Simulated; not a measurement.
# The false plateau in GW convergence: SrTiO3 (I4/mcm), part 2 of 2

Can the band sum of G0W0 be converged at a fixed screening cutoff? A test on SrTiO3 (I4/mcm).

G0W0 on PBE, plane waves, PAW; PAW set soft_1. Known limits of the many-body steps: not at the basis limit; no spin-orbit coupling.

So far. Step 6 (95 empty bands, screening to 150 eV): The G0W0 gap on the mesh is 3.514 eV.

## Step 7: 493 empty bands, screening to 150 eV

File input.yaml:

```yaml
crystal:
  lattice:
    - [-2.7555, 2.7555, 3.898]
    - [2.7555, -2.7555, 3.898]
    - [2.7555, 2.7555, -3.898]
  atoms:
    - { symbol: Sr, position: [0.75, 0.25, 0.5] }
    - { symbol: Sr, position: [0.25, 0.75, 0.5] }
    - { symbol: Ti, position: [0.0, 0.0, 0.0] }
    - { symbol: Ti, position: [0.5, 0.5, 0.0] }
    - { symbol: O, position: [0.25, 0.25, 0.0] }
    - { symbol: O, position: [0.75, 0.75, 0.0] }
    - { symbol: O, position: [0.7451, 0.2451, 0.9902] }
    - { symbol: O, position: [0.2451, 0.2549, 0.5] }
    - { symbol: O, position: [0.2549, 0.7549, 0.0098] }
    - { symbol: O, position: [0.7549, 0.7451, 0.5] }
kpoints:
  mp_grid: { grid: [4, 4, 4] }
hamiltonian:
  xc: pbe
  pseudopotentials: { kind: paw, paw: { folder: soft_1 } }
scf:
  occupations: { method: fixed }
gw:
  n_empty_bands: 493
  ecut_chi: 150
  qp_bands: [v3, c3]
  qp_kpoints: band_edges
  screening: { model: contour_deformation }
```

Launch:

```console
$ dft run input.yaml --threads 2 --pin off --max-ram 73728MiB --backend cuda --events-out ev --progress --plain --runs-dir out --devices 1 --max-vram 13GiB
```

Numbers of over 12 decimals in the logs are rounded to 6 here.

Log:

```text
GPUs: using 1 of 1 available (devices: 1).
[...]
GPU FFT provider: cuFFT
GPU libraries: cuBLAS 13.8.2, cuFFT 12.4.0, cuSOLVER 12.3.4
Crystal: 10 atoms, lattice volume = 118.387 Å³
Basis set: ecut = 420 eV, 2277 PW (Γ)
Bands: 50, of which v1, the nominal top of the filled ones, is band 40 counted from 1 (39 counted from 0)
Symmetry: 16 space group operations
[...]
k-points: 13 of 64
[...]
1    39      9.4679   -26.1193     4.4181   -21.2885  0.7266     9.0518     9.0551  root
[...]
12    40      9.9569   -25.9047     4.6563   -20.8381  0.7186     9.5432     9.5466  root
    12    41     12.1170   -12.9738    -6.7239   -20.8948  0.7337    13.3444    13.3142  root
    12    42     13.8647   -14.8392    -7.1462   -23.2043  0.6921    15.1318    15.0837  root
    12    43     13.8647   -14.8392    -7.1462   -23.2043  0.6921    15.1318    15.0837  root
[key lines of the parts left out:]
SCF converged after 10 iterations
Free energy (F): -15508.973477 eV
Fermi energy:    10.043385 eV
```

Wall time 50 s (1 × NVIDIA H100 80GB HBM3 (shared by 6 runs) with 2 threads of AMD EPYC 7R13 (Zen 3), shared host); peak memory 2 GiB.

The G0W0 gap on the mesh is 3.459 eV.

## Step 8: 877 empty bands, screening to 220 eV

input.yaml, as its differences from that of step 7:

```diff
@@ -24,4 +24,4 @@
 gw:
-  n_empty_bands: 493
-  ecut_chi: 150
+  n_empty_bands: 877
+  ecut_chi: 220
   qp_bands: [v3, c3]
```

Log:

```text
GPUs: using 1 of 1 available (devices: 1).
[...]
GPU FFT provider: cuFFT
GPU libraries: cuBLAS 13.8.2, cuFFT 12.4.0, cuSOLVER 12.3.4
Crystal: 10 atoms, lattice volume = 118.387 Å³
Basis set: ecut = 420 eV, 2277 PW (Γ)
Bands: 50, of which v1, the nominal top of the filled ones, is band 40 counted from 1 (39 counted from 0)
Symmetry: 16 space group operations
[...]
k-points: 13 of 64
[...]
1    39      9.4679   -26.1193     4.2531   -21.2885  0.7239     8.8833     8.8901  root
[...]
12    40      9.9569   -25.9047     4.5007   -20.8381  0.7155     9.3841     9.3910  root
    12    41     12.1170   -12.9738    -6.8390   -20.8948  0.7317    13.2234    13.1991  root
    12    42     13.8647   -14.8392    -7.2824   -23.2043  0.6894    14.9848    14.9475  root
    12    43     13.8647   -14.8392    -7.2824   -23.2043  0.6894    14.9848    14.9475  root
[key lines of the parts left out:]
SCF converged after 10 iterations
Free energy (F): -15508.973477 eV
Fermi energy:    10.043385 eV
```

Wall time 81 s (1 × NVIDIA H100 80GB HBM3 (shared by 6 runs) with 2 threads); peak memory 3.4 GiB; 2 min of CPU time.

The G0W0 gap on the mesh is 3.505 eV.

## Step 9: 268 empty bands, screening to 300 eV

input.yaml, as its differences from that of step 8:

```diff
@@ -24,4 +24,4 @@
 gw:
-  n_empty_bands: 877
-  ecut_chi: 220
+  n_empty_bands: 268
+  ecut_chi: 300
   qp_bands: [v3, c3]
```

Log:

```text
GPUs: using 1 of 1 available (devices: 1).
[...]
GPU FFT provider: cuFFT
GPU libraries: cuBLAS 13.8.2, cuFFT 12.4.0, cuSOLVER 12.3.4
Crystal: 10 atoms, lattice volume = 118.387 Å³
Basis set: ecut = 420 eV, 2277 PW (Γ)
Bands: 50, of which v1, the nominal top of the filled ones, is band 40 counted from 1 (39 counted from 0)
Symmetry: 16 space group operations
[...]
k-points: 13 of 64
[...]
1    39      9.4679   -26.1193     4.5950   -21.2885  0.7230     9.2310     9.2321  root
[...]
12    40      9.9569   -25.9047     4.8354   -20.8381  0.7140     9.7247     9.7258  root
    12    41     12.1170   -12.9738    -6.5157   -20.8948  0.7310    13.5682    13.5224  root
    12    42     13.8647   -14.8392    -6.9565   -23.2043  0.6880    15.3434    15.2734  root
    12    43     13.8647   -14.8392    -6.9565   -23.2043  0.6880    15.3434    15.2734  root
[key lines of the parts left out:]
SCF converged after 10 iterations
Free energy (F): -15508.973477 eV
Fermi energy:    10.043385 eV
```

Elapsed: 32 s, on 1 × NVIDIA H100 80GB HBM3 (shared by 6 runs) with 2 threads; peak memory 5.1 GiB; 45 s of CPU time.

The G0W0 gap on the mesh is 3.485 eV.

## Step 10: The grid

Start PBE, 4×4×4 mesh. Times are wall times on 1 × NVIDIA H100 80GB HBM3 (shared by 6 runs) with 2 threads of AMD EPYC 7R13 (Zen 3), shared host, good to a factor of about two.

```
cutoff (eV)  plane waves at q = 0  bands summed  gap (eV)  Σc valence (eV)  Σc conduction (eV)     time
         50                   113           135     3.667             5.08               -5.85     15 s
         50                   113           533     3.580             4.83               -6.19     40 s
        100                   283           308     3.453             4.85               -6.29     23 s
        100                   283          1436     3.406             4.68               -6.51  2.1 min
        150                   531           135     3.514             5.22               -5.87     20 s
        150                   531           533     3.459             4.66               -6.48     50 s
        220                   893           917     3.505             4.50               -6.59     81 s
        300                  1411           308     3.485             4.84               -6.27     32 s
```

## Step 11: Outcome

| Quantity | Value |
| --- | --- |
| 135 bands, 50 eV | 3.667 eV |
| 533 bands, 50 eV | 3.580 eV |
| 308 bands, 100 eV | 3.453 eV |
| 1436 bands, 100 eV | 3.406 eV |
| 135 bands, 150 eV | 3.514 eV |
| 533 bands, 150 eV | 3.459 eV |
| 917 bands, 220 eV | 3.505 eV |
| 308 bands, 300 eV | 3.485 eV |
| mesh and start | 4×4×4, PBE |

In words: At 50 eV, going from 135 to 533 bands moves the gap by −0.09 eV. At 100 eV, going from 308 to 1436 bands moves the gap by −0.05 eV. At 150 eV, going from 135 to 533 bands moves the gap by −0.05 eV. At 135 bands, raising the cutoff from 50 to 150 eV moves it by −0.15 eV. At 533 bands, raising the cutoff from 50 to 150 eV moves it by −0.12 eV. At 308 bands, raising the cutoff from 100 to 300 eV moves it by +0.03 eV. Gaps are over the mesh's points; an edge off the mesh would be missed. A low cutoff hides what high bands add, so a band series at one cutoff can look settled before the gap is. The many-body steps are scalar-relativistic: spin-orbit coupling is not in them.

[Paths, hosts, dates, memory and timing lines, banners, echoed tables and standing remarks are left out of the program output.]

[Logs are printed without paths, hosts, clocks, repeated set-up lines and the standing remarks that a program may print on its own settings, such as how far it seeks lower states.]

[Runs of the session that timed out or met a known fault of the program may be left out.]

[Cells called generated may have been cut or substituted from an entry of the Crystallography Open Database or the Materials Project.]

[Hosts, paths, dates, database ids (printed as entryN), source tags and the programs' standing remarks are cut or masked in the printed files.]
